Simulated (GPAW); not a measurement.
Records of electronic-structure calculations.

**Ge K-edge XANES of Rb2GeF6 (Fm-3m)**

It takes space group Fm-3m (No. 225, cubic). Conventional cell: a = 8.443 Å, b = 8.443 Å, c = 8.443 Å, α = 90.00°, β = 90.00°, γ = 90.00°. Rb has 12 F at 3.00 Å nearest. Nearest to Ge lie 6 F at 1.81 Å. Nearest to F lie 1 Ge at 1.81 Å and 4 Rb at 3.00 Å. Farther neighbours and most contacts between anions are not listed.

- method: X-ray absorption from dipole matrix elements to empty bands, plane-wave PAW LDA (and 1 further level or step)
- program: GPAW 26.7.0
- settings of one run: absorber element Ge, edge K, core hole FCH, cutoff 500 eV, 4×4×4 k-mesh, smearing width 0.02 eV, charge keyword 0 e, hole distance 5.97 Å, k mesh spectrum 4×4×4, empty bands 92, core width tabulated 1.96 eV
- cost: 6 runs, 61 s in all on 4 MPI ranks of Intel Xeon 6975P-C (Granite Rapids), shared host (the runs of this entry)
- notes: The script folds with a Gaussian, whereas the core hole’s own line is a Lorentzian, so the onset is too steep and the first peak too high. The holes are only 6.0 Å apart, so the shape is probably not converged with cell size; no larger cell was run here. The mesh is coarse (0.32 Å⁻¹ between points), so small maxima may be mesh ripples. The structure is a computed Materials Project entry and may be a hypothetical form.
- absorber and edge: Ge K, atom 3 of the ground-state input (counted from 1)
- surroundings: 6 F at 1.81 Å (octahedral, site symmetry m-3m)
- highest intensity below 24 eV: 5.8 eV above the zero, height 4.50

The Ge K edge of atom 3, with 6 F at 1.81 Å (octahedral, site symmetry m-3m), has its highest intensity of the first 24 eV at 5.8 eV above the zero, 4.5 times the mean level of the first 20 eV (Gaussian full width 1.96 eV up to 4 eV, rising linearly to 3.5 eV at 25 eV). With each curve scaled to its own mean, the area from −2 to 6 eV with the hole is 6.9 against 2.4, and the centre of weight from −1 to 20 eV moves by -1.5 eV, while the pattern of peaks shifts by -2.0 eV: the hole pulls the absorber's empty states down.

[Hosts, paths, dates, database ids (printed as entryN), source tags and the programs' standing remarks are cut or masked in the printed files.]

[Lists of maxima count a maximum above −3 eV only where it reaches 4 % of the highest in the window and stands out from its surroundings by 2 % of it (1.5 % where it reaches 55 %); shoulders and weaker maxima are passed over, and of the rest the first, up to two pre-edge ones and the few strongest are named.]
